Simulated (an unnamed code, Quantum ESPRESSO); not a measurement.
The system is RbCaH3, space group Pm-3m.

The structure is cubic, space group Pm-3m (No. 221). Conventional cell: a = 4.397 Å, b = 4.397 Å, c = 4.397 Å, α = 90.00°, β = 90.00°, γ = 90.00°. Nearest to Rb lie 12 H at 3.11 Å. Ca has 6 H at 2.20 Å nearest. Nearest to H lie 2 Ca at 2.20 Å and 8 H at 3.11 Å and 4 Rb at 3.11 Å. Farther neighbours are not listed.

```xyz
5
Lattice="4.3970 0.0000 0.0000 0.0000 4.3970 0.0000 0.0000 0.0000 4.3970" Properties=species:S:1:pos:R:3 pbc="T T T"
Rb    0.0000    0.0000    0.0000
Ca    2.1985    2.1985    2.1985
H     0.0000    2.1985    2.1985
H     2.1985    0.0000    2.1985
H     2.1985    2.1985    0.0000
```

Computed with Quantum ESPRESSO 8.0 development, patched: DFT LDA, scalar-relativistic, plane waves, PseudoDojo norm-conserving pseudopotentials. Settings: cutoff 74 Ry, 4×4×4 k-mesh, fixed occupations, response threshold 1.00e-18, field response on, Raman on, q point (0, 0, 0).

Question: Predict the Born charge (rows field, columns displacement), before the sum rule.

Neutrality makes the Born charges add up to zero, which they do to 0.01 e. The most electronegative element, H, alone carries negative charge. Symmetry leaves 3 kinds of site among the 5 atoms, and equivalent atoms share their principal values. Mean Born charge (rows field, columns displacement), before the sum rule: Rb1 1.09, Ca2 1.74, H3 -0.95 e.

Born charge (rows field, columns displacement), before the sum rule (e), principal values of the symmetric part by kind of site:

```
atom  atoms with these values    low  middle   high   mean
 Rb1                        1   1.09    1.09   1.09   1.09
 Ca2                        1   1.74    1.74   1.74   1.74
  H3                        3  -1.07   -0.88  -0.88  -0.95
```

In full for Ca2:

```
1.74 0.00 0.00
0.00 1.74 0.00
0.00 0.00 1.74
```

Measured cost of this study's runs, whether or not they are used above (LDA, RbCaH3, 5 atoms, k-mesh 4×4×4, cutoff 74 Ry), all on 2 MPI ranks of Intel Xeon Platinum 8488C (Sapphire Rapids), shared host:

| program | run | wall time |
| --- | --- | --- |
| Quantum ESPRESSO's pw.x | SCF | 6.6 s |
| Quantum ESPRESSO's ph.x | phonons by linear response | 7.4 min |

Each time is that of one step. Some steps read the files of earlier runs, which need not all be listed here.

[Host names and launcher messages were left out of these logs when they were recorded.]

[Logs are printed without paths, hosts, clocks, repeated set-up lines and the standing remarks that a program may print on its own settings, such as how far it seeks lower states.]

[Hosts, paths, dates, database ids (printed as entryN), source tags and the programs' standing remarks are cut or masked in the printed files.]
